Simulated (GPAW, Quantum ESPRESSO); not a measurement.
# O K-edge XANES of LiMnO2 (C2/m), part 2 of 2

What does one-electron theory with a core hole give for the O K edge of LiMnO2 (C2/m)?

GPAW 26.7.0; X-ray absorption from dipole matrix elements to empty bands, plane-wave PAW LDA+U.

So far. Step 2 (The field without a hole): The mesh shows a gap of 2.13 eV, so the hole is first treated in a charged cell, without the excited electron. Step 3 (Spectrum without a core hole, O atom 3): Main maxima below 24 eV (height): 0.3 eV (1.33), 2.3 eV (1.41) and 10.5 eV (2.39). A K edge sees empty p states; the first features are O p mixed into the empty d states of the Mn neighbours, and the broad ones above probably into the cations' higher empty bands.

## 5. Spectrum with FCH, O atom 3

The holes are 6.4 Å apart. In GPAW the data set carries the hole's charge, so charge=0 means a charged cell and charge=-1 a neutral one. The excited electron is left out and a uniform background balances the charge. After the field has converged, empty bands are computed with the density fixed and the dipole matrix elements are summed.

The input, xas.py:

```python
import numpy as np
from ase import Atoms
from ase.parallel import parprint, paropen
from gpaw import GPAW, PW, FermiDirac, Mixer, MixerDif, setup_paths
from gpaw.test import gen
setup_paths.insert(0, '.')
gen('O', name='fch1s', xcname='LDA', corehole=(1, 0, 1), write_xml=True)
from gpaw.mpi import world
world.barrier()

atoms = Atoms('Mn8O16Li8',
    cell=[[-0.35268205, 4.21481173, -4.80625565],
     [5.08805926, -1.40493724, -4.80625565],
     [-5.79342335, -1.40493724, -4.80625565]],
    scaled_positions=[[0, 0, 0],
     [0, 0.5, 0.5],
     [0.5, 0.25, 0.25],
     [0.5, 0.75, 0.75],
     [0.75, 0.875, 0.375],
     [0.75, 0.375, 0.875],
     [0.25, 0.125, 0.625],
     [0.25, 0.625, 0.125],
     [0.80844134, 0.15791713, 0.2674069],
     [0.80844134, 0.65791713, 0.7674069],
     [0.30844134, 0.40791713, 0.5174069],
     [0.30844134, 0.90791713, 0.0174069],
     [0.55844134, 0.53291713, 0.1424069],
     [0.55844134, 0.03291713, 0.6424069],
     [0.05844134, 0.78291713, 0.3924069],
     [0.05844134, 0.28291713, 0.8924069],
     [0.94155866, 0.21708287, 0.6075931],
     [0.94155866, 0.71708287, 0.1075931],
     [0.44155866, 0.46708287, 0.8575931],
     [0.44155866, 0.96708287, 0.3575931],
     [0.69155866, 0.59208287, 0.4825931],
     [0.69155866, 0.09208287, 0.9825931],
     [0.19155865, 0.84208287, 0.7325931],
     [0.19155865, 0.34208287, 0.2325931],
     [0.875, 0.9375, 0.6875],
     [0.875, 0.4375, 0.1875],
     [0.375, 0.1875, 0.9375],
     [0.375, 0.6875, 0.4375],
     [0.625, 0.8125, 0.0625],
     [0.625, 0.3125, 0.5625],
     [0.125, 0.0625, 0.3125],
     [0.125, 0.5625, 0.8125]],
    magmoms=[4.0, 4.0, 4.0, 4.0, -4.0, -4.0, -4.0, -4.0, 0.0, 0.0, 0.0, 0.0, 0.0, 0.0, 0.0, 0.0, 0.0, 0.0, 0.0, 0.0, 0.0, 0.0, 0.0, 0.0, 0.0, 0.0, 0.0, 0.0, 0.0, 0.0, 0.0, 0.0],
    pbc=True)
atoms.calc = calc = GPAW(legacy_gpaw=True, mode=PW(500, force_complex_dtype=True), xc='LDA', setups={'Mn': ':d,4', 8: 'fch1s'},
    kpts={'size': (3, 2, 2), 'gamma': True}, occupations=FermiDirac(0.02),
    charge=0, mixer=MixerDif(0.05, 8, 50), maxiter=150,
    convergence={'density': 0.0001, 'eigenstates': 1e-6}, txt='scf.txt')
energy = atoms.get_potential_energy() + calc.get_reference_energy()
ef = calc.get_fermi_level()
out = dict(energy=energy, fermi=ef, forces=atoms.get_forces().tolist(), magmoms=atoms.get_magnetic_moments().tolist())
parprint(f'all-electron energy {energy:.4f} eV, Fermi level {ef:.4f} eV')
ev = np.array([[calc.get_eigenvalues(k, s) for k in range(len(calc.get_ibz_k_points()))] for s in range(calc.get_number_of_spins())])
out['homo'], out['lumo'], out['counts'] = ev[ev < ef].max(), ev[ev > ef].min(), sorted(set((ev < ef).sum((0, 2)).tolist()))
out['filled'] = (ev[:, 0] < ef).sum(1).tolist()

from ase.units import Ha
from gpaw.xas import dipole_matrix_elements
nb = int(calc.get_number_of_electrons() / 2) + 217
top, nb = nb, nb + 8 + nb // 12
nscf = calc.fixed_density(kpts={'size': (3, 3, 3), 'gamma': True}, nbands=nb,
    convergence={'bands': top, 'eigenstates': 5e-3}, maxiter=60, txt='nscf.txt')
cell = atoms.cell.array
ops = [cell.T @ U.T @ np.linalg.inv(cell.T) for U in nscf.wfs.kd.symmetry.op_scc]
filled = [112, 112]  # bands filled in the ground state, by spin
E = np.arange(-6, 34, 0.1)
fwhm = np.interp(E, [4, 25], [0.9, 3.5])
Y, X, zero, highest = 0, 0, 1e9, 1e9
for spin in range(nscf.get_number_of_spins()):
    wfs = nscf.wfs
    mine = wfs.bd.get_slice()  # this rank's bands
    A = dipole_matrix_elements(wfs.setups[8])
    eps = np.zeros((wfs.kd.nibzkpts, nb))
    d = np.zeros((3, A.shape[1], wfs.kd.nibzkpts, nb), complex)
    for kpt in wfs.kpt_u:
        if kpt.s == spin and 8 in kpt.P_ani:
            eps[kpt.k, mine] = kpt.eps_n * Ha
            d[:, :, kpt.k, mine] = (kpt.weight * wfs.nspins / 2) ** 0.5 * np.inner(A, kpt.P_ani[8])
    world.sum(eps)
    world.sum(d)
    T = np.einsum('amkn,bmkn->abkn', d, d.conj()).real
    T = sum(np.einsum('ai,ijkn,bj->abkn', R, T, R) for R in ops) / len(ops)
    empty = np.ones_like(eps, bool) & (np.arange(nb) >= filled[spin])
    zero, highest = min(zero, eps[empty].min()), min(highest, eps[:, top - 1].min())
    lines = [(eps, T, empty)] if spin == 0 else lines + [(eps, T, empty)]
for eps, T, empty in lines:
    f = np.einsum('aakn->akn', T).reshape(3, -1)
    x = eps.ravel() - zero
    w = np.interp(x, E, fwhm) / 2.35482
    g = np.exp(-0.5 * ((E[:, None] - x) / w) ** 2) / (w * (2 * np.pi) ** 0.5)
    Y = Y + (f * empty.ravel()) @ g.T
    X = X + (f * ~empty.ravel()) @ g.T
out.update(E=E.round(2).tolist(), xas=Y.tolist(), xes=X.tolist(), zero=zero, valid=highest - zero, nk=len(eps), nb=nb)
for i in range(0, len(E), 10):
    parprint(f'{E[i]:7.2f}', *(f'{v:10.3e}' for v in Y[:, i]))
import json
with paropen('out.json', 'w') as f:
    json.dump(out, f)
```

Run with:

```console
$ OMP_NUM_THREADS=1 mpirun -n 4 gpaw python xas.py
```

The O K spectrum, O atom 3, full core hole (charged cell) (energy from the lowest empty level; intensity scaled to a mean of 1 over the first 20 eV; polarised curves are means over the symmetry-equivalent atoms):

| E (eV) | isotropic | ε ∥ x | ε ∥ y | ε ∥ z |
| --- | --- | --- | --- | --- |
| -2.0 | 0.00 | 0.00 | 0.00 | 0.00 |
| -1.5 | 0.00 | 0.00 | 0.00 | 0.00 |
| -1.0 | 0.01 | 0.01 | 0.01 | 0.02 |
| -0.5 | 0.22 | 0.11 | 0.23 | 0.32 |
| 0.0 | 0.85 | 0.33 | 1.22 | 1.01 |
| 0.5 | 0.73 | 0.26 | 1.27 | 0.65 |
| 1.0 | 0.42 | 0.34 | 0.50 | 0.41 |
| 1.5 | 0.74 | 0.91 | 0.52 | 0.79 |
| 2.0 | 1.10 | 1.44 | 0.92 | 0.94 |
| 2.5 | 1.20 | 1.57 | 1.01 | 1.02 |
| 3.0 | 1.17 | 1.15 | 1.36 | 1.01 |
| 3.5 | 0.61 | 0.47 | 0.88 | 0.48 |
| 4.0 | 0.18 | 0.15 | 0.24 | 0.15 |
| 4.5 | 0.08 | 0.12 | 0.07 | 0.06 |
| 5.0 | 0.23 | 0.37 | 0.15 | 0.17 |
| 5.5 | 0.65 | 0.87 | 0.49 | 0.59 |
| 6.0 | 1.29 | 1.57 | 1.07 | 1.24 |
| 6.5 | 1.83 | 2.17 | 1.54 | 1.77 |
| 7.0 | 2.02 | 2.36 | 1.71 | 1.98 |
| 7.5 | 2.02 | 2.35 | 1.75 | 1.97 |
| 8.0 | 2.03 | 2.36 | 1.78 | 1.95 |
| 8.5 | 2.02 | 2.24 | 1.86 | 1.96 |
| 9.0 | 2.05 | 1.93 | 2.18 | 2.03 |
| 9.5 | 2.16 | 1.64 | 2.67 | 2.17 |
| 10.0 | 2.23 | 1.50 | 2.96 | 2.24 |
| 10.5 | 2.10 | 1.42 | 2.82 | 2.07 |
| 11.0 | 1.77 | 1.30 | 2.32 | 1.70 |
| 11.5 | 1.39 | 1.11 | 1.73 | 1.32 |
| 12.0 | 1.07 | 0.89 | 1.25 | 1.05 |
| 12.5 | 0.85 | 0.70 | 0.94 | 0.91 |
| 13.0 | 0.72 | 0.56 | 0.74 | 0.87 |
| 13.5 | 0.65 | 0.48 | 0.59 | 0.88 |
| 14.0 | 0.61 | 0.44 | 0.48 | 0.90 |
| 14.5 | 0.58 | 0.43 | 0.44 | 0.87 |
| 15.0 | 0.55 | 0.43 | 0.44 | 0.77 |
| 15.5 | 0.51 | 0.43 | 0.47 | 0.63 |
| 16.0 | 0.48 | 0.42 | 0.50 | 0.51 |
| 16.5 | 0.46 | 0.41 | 0.54 | 0.44 |
| 17.0 | 0.47 | 0.39 | 0.60 | 0.41 |
| 17.5 | 0.48 | 0.36 | 0.66 | 0.41 |
| 18.0 | 0.48 | 0.34 | 0.69 | 0.42 |
| 18.5 | 0.47 | 0.32 | 0.68 | 0.42 |
| 19.0 | 0.44 | 0.31 | 0.62 | 0.40 |
| 19.5 | 0.41 | 0.31 | 0.54 | 0.39 |
| 20.0 | 0.38 | 0.32 | 0.47 | 0.37 |
| 20.5 | 0.38 | 0.34 | 0.42 | 0.36 |
| 21.0 | 0.39 | 0.39 | 0.41 | 0.37 |
| 21.5 | 0.42 | 0.45 | 0.42 | 0.39 |
| 22.0 | 0.47 | 0.54 | 0.44 | 0.43 |
| 22.5 | 0.53 | 0.63 | 0.47 | 0.48 |
| 23.0 | 0.58 | 0.72 | 0.49 | 0.54 |
| 23.5 | 0.63 | 0.79 | 0.50 | 0.58 |
| 24.0 | 0.66 | 0.86 | 0.50 | 0.62 |
| 24.5 | 0.68 | 0.91 | 0.49 | 0.65 |
| 25.0 | 0.71 | 0.96 | 0.49 | 0.68 |
| 25.5 | 0.75 | 1.04 | 0.48 | 0.73 |
| 26.0 | 0.81 | 1.13 | 0.49 | 0.80 |
| 26.5 | 0.90 | 1.25 | 0.53 | 0.91 |
| 27.0 | 1.00 | 1.37 | 0.59 | 1.05 |
| 27.5 | 1.12 | 1.47 | 0.69 | 1.19 |
| 28.0 | 1.23 | 1.54 | 0.82 | 1.32 |
| 28.5 | 1.31 | 1.55 | 0.98 | 1.40 |
| 29.0 | 1.35 | 1.50 | 1.15 | 1.41 |
| 29.5 | 1.36 | 1.42 | 1.30 | 1.36 |
| 30.0 | 1.33 | 1.31 | 1.42 | 1.25 |
| 30.5 | 1.27 | 1.20 | 1.49 | 1.13 |
| 31.0 | 1.20 | 1.10 | 1.50 | 1.00 |
| 31.5 | 1.11 | 1.01 | 1.45 | 0.88 |
| 32.0 | 1.03 | 0.93 | 1.35 | 0.80 |

Main maxima below 24 eV (height): 0.2 eV (0.94), 2.8 eV (1.24) and 10.0 eV (2.23). 

The hole costs E(hole) − E(ground) = 518.99 eV, and the lowest empty level of the hole cell on the spectrum's mesh lies at 6.20 eV, which puts the zero at 525.19 eV.

## 6. Excitation energy, O atom 3

With the excited electron kept in the cell the system stays neutral, and the energy difference is an excitation energy by itself. In a small cell that electron takes up a good share of the lowest empty band, or all of one, which shifts the value from the true onset.

Changed against the first core-hole run: core hole to XCH, with the smearing that suits a partly filled band.

The input, scf.py:

```python
import numpy as np
from ase import Atoms
from ase.parallel import parprint, paropen
from gpaw import GPAW, PW, FermiDirac, Mixer, MixerDif, setup_paths
from gpaw.test import gen
setup_paths.insert(0, '.')
gen('O', name='fch1s', xcname='LDA', corehole=(1, 0, 1), write_xml=True)
from gpaw.mpi import world
world.barrier()

atoms = Atoms('Mn8O16Li8',
    cell=[[-0.35268205, 4.21481173, -4.80625565],
     [5.08805926, -1.40493724, -4.80625565],
     [-5.79342335, -1.40493724, -4.80625565]],
    scaled_positions=[[0, 0, 0],
     [0, 0.5, 0.5],
     [0.5, 0.25, 0.25],
     [0.5, 0.75, 0.75],
     [0.75, 0.875, 0.375],
     [0.75, 0.375, 0.875],
     [0.25, 0.125, 0.625],
     [0.25, 0.625, 0.125],
     [0.80844134, 0.15791713, 0.2674069],
     [0.80844134, 0.65791713, 0.7674069],
     [0.30844134, 0.40791713, 0.5174069],
     [0.30844134, 0.90791713, 0.0174069],
     [0.55844134, 0.53291713, 0.1424069],
     [0.55844134, 0.03291713, 0.6424069],
     [0.05844134, 0.78291713, 0.3924069],
     [0.05844134, 0.28291713, 0.8924069],
     [0.94155866, 0.21708287, 0.6075931],
     [0.94155866, 0.71708287, 0.1075931],
     [0.44155866, 0.46708287, 0.8575931],
     [0.44155866, 0.96708287, 0.3575931],
     [0.69155866, 0.59208287, 0.4825931],
     [0.69155866, 0.09208287, 0.9825931],
     [0.19155865, 0.84208287, 0.7325931],
     [0.19155865, 0.34208287, 0.2325931],
     [0.875, 0.9375, 0.6875],
     [0.875, 0.4375, 0.1875],
     [0.375, 0.1875, 0.9375],
     [0.375, 0.6875, 0.4375],
     [0.625, 0.8125, 0.0625],
     [0.625, 0.3125, 0.5625],
     [0.125, 0.0625, 0.3125],
     [0.125, 0.5625, 0.8125]],
    magmoms=[4.0, 4.0, 4.0, 4.0, -4.0, -4.0, -4.0, -4.0, 0.0, 0.0, 0.0, 0.0, 0.0, 0.0, 0.0, 0.0, 0.0, 0.0, 0.0, 0.0, 0.0, 0.0, 0.0, 0.0, 0.0, 0.0, 0.0, 0.0, 0.0, 0.0, 0.0, 0.0],
    pbc=True)
atoms.calc = calc = GPAW(legacy_gpaw=True, mode=PW(500, force_complex_dtype=True), xc='LDA', setups={'Mn': ':d,4', 8: 'fch1s'},
    kpts={'size': (3, 2, 2), 'gamma': True}, occupations=FermiDirac(0.04),
    charge=-1, mixer=MixerDif(0.05, 8, 50), maxiter=150,
    convergence={'density': 0.0001, 'eigenstates': 1e-6}, txt='scf.txt')
energy = atoms.get_potential_energy() + calc.get_reference_energy()
ef = calc.get_fermi_level()
out = dict(energy=energy, fermi=ef, forces=atoms.get_forces().tolist(), magmoms=atoms.get_magnetic_moments().tolist())
parprint(f'all-electron energy {energy:.4f} eV, Fermi level {ef:.4f} eV')
ev = np.array([[calc.get_eigenvalues(k, s) for k in range(len(calc.get_ibz_k_points()))] for s in range(calc.get_number_of_spins())])
out['homo'], out['lumo'], out['counts'] = ev[ev < ef].max(), ev[ev > ef].min(), sorted(set((ev < ef).sum((0, 2)).tolist()))
out['filled'] = (ev[:, 0] < ef).sum(1).tolist()
import json
with paropen('out.json', 'w') as f:
    json.dump(out, f)
```

Run with:

```console
$ OMP_NUM_THREADS=1 mpirun -n 4 gpaw python scf.py
```

The run stopped without converging, so none of its numbers is a property of the system.

The iterations didn't settle within their limit, so this step gives no result.

## 7. What the core hole does

Both curves are counted from their own zero, so only the shift of weight within the empty states shows.

| E (eV) | no hole | FCH |
| --- | --- | --- |
| -2.0 | 0.00 | 0.00 |
| -1.0 | 0.01 | 0.01 |
| 0.0 | 1.11 | 0.85 |
| 1.0 | 0.65 | 0.42 |
| 2.0 | 1.32 | 1.10 |
| 3.0 | 1.14 | 1.17 |
| 4.0 | 0.10 | 0.18 |
| 5.0 | 0.37 | 0.23 |
| 6.0 | 0.86 | 1.29 |
| 7.0 | 1.17 | 2.02 |
| 8.0 | 1.40 | 2.03 |
| 9.0 | 1.61 | 2.05 |
| 10.0 | 2.23 | 2.23 |
| 11.0 | 2.25 | 1.77 |
| 12.0 | 1.54 | 1.07 |
| 13.0 | 1.03 | 0.72 |
| 14.0 | 0.82 | 0.61 |
| 15.0 | 0.66 | 0.55 |
| 16.0 | 0.51 | 0.48 |
| 17.0 | 0.51 | 0.47 |
| 18.0 | 0.52 | 0.48 |
| 19.0 | 0.43 | 0.44 |
| 20.0 | 0.35 | 0.38 |
| 21.0 | 0.36 | 0.39 |
| 22.0 | 0.41 | 0.47 |
| 23.0 | 0.44 | 0.58 |
| 24.0 | 0.46 | 0.66 |
| 25.0 | 0.48 | 0.71 |
| 26.0 | 0.55 | 0.81 |
| 27.0 | 0.71 | 1.00 |
| 28.0 | 0.90 | 1.23 |
| 29.0 | 1.05 | 1.35 |
| 30.0 | 1.09 | 1.33 |
| 31.0 | 1.03 | 1.20 |
| 32.0 | 0.91 | 1.03 |

With each curve scaled to its own mean, the area from −2 to 6 eV with the hole is 4.4 against 5.0, and the centre of weight from −1 to 20 eV moves by -0.2 eV (first and strongest maxima below 20 eV: 0.3 eV (1.33), 2.3 eV (1.41) and 10.5 eV (2.39) without the hole, 0.2 eV (0.94), 2.8 eV (1.24) and 10.0 eV (2.23) with it): the weight at the onset falls, probably as the absorber's own filled states drop away from the neighbours' empty ones and mix less with them.

## 8. Runs not followed above

These runs aren't followed: redraws of a spectrum that repeat one shown, runs with a planted fault or a state judged unsound, or a program's part that gave no sound spectrum.

| program | step | status | elapsed |
| --- | --- | --- | --- |
| Quantum ESPRESSO | ground state | timeout | 23 min |

## 9. Results

| Property | Result |
| --- | --- |
| absorber and edge | O K, atom 3 of the ground-state input (counted from 1) |
| surroundings | 2 Mn at 1.92 Å, 2 Li at 2.09 Å, 1 Li at 2.26 Å and 1 Mn at 2.33 Å (distorted octahedral, site symmetry m) |
| highest intensity below 16 eV | 10.0 eV above the zero, height 2.23 |
| photon energy of the zero (spin-polarised hole, raw) | 525.2 eV (LDA puts this hole about 4 eV below PBE, itself good to a few eV) |

The O K edge of atom 3, with 2 Mn at 1.92 Å, 2 Li at 2.09 Å, 1 Li at 2.26 Å and 1 Mn at 2.33 Å (distorted octahedral, site symmetry m), has its highest intensity of the first 16 eV at 10.0 eV above the zero, near 535 eV in photon energy (LDA puts this hole about 4 eV below PBE, itself good to a few eV), 2.2 times the mean level of the first 20 eV (Gaussian full width 0.9 eV up to 4 eV, rising linearly to 3.5 eV at 25 eV). With each curve scaled to its own mean, the area from −2 to 6 eV with the hole is 4.4 against 5.0, and the centre of weight from −1 to 20 eV moves by -0.2 eV (first and strongest maxima below 20 eV: 0.3 eV (1.33), 2.3 eV (1.41) and 10.5 eV (2.39) without the hole, 0.2 eV (0.94), 2.8 eV (1.24) and 10.0 eV (2.23) with it): the weight at the onset falls, probably as the absorber's own filled states drop away from the neighbours' empty ones and mix less with them. At the O K edge of atom 3 polarisation matters most near 10.2 eV, where the curves differ by 1.5 on this scale. The same cell was also set up in Quantum ESPRESSO; that part failed, was judged unsound or used a data set known to give false states; its runs are listed without their results. The hole lies in one spin channel, while the script sums the empty states of both and takes the lower zero; where the two channels are split, this blurs and shifts the curve. The spins start antiferromagnetically in a simple order, which needn't be the measured one; gap and edge can depend on it. The holes are only 6.4 Å apart, so the shape is probably not converged with cell size; no larger cell was run here. The mesh is coarse (0.39 Å⁻¹ between points), so small maxima may be mesh ripples. The structure is a computed Materials Project entry and may be a hypothetical form.

[Logs are printed without paths, hosts, clocks, repeated set-up lines and the standing remarks that a program may print on its own settings, such as how far it seeks lower states.]

[Hosts, paths, dates, database ids (printed as entryN), source tags and the programs' standing remarks are cut or masked in the printed files.]

[Lists of maxima count a maximum above −3 eV only where it reaches 4 % of the highest in the window and stands out from its surroundings by 2 % of it (1.5 % where it reaches 55 %); shoulders and weaker maxima are passed over, and of the rest the first, up to two pre-edge ones and the few strongest are named.]

[This study's Quantum ESPRESSO runs used version 7.5.]
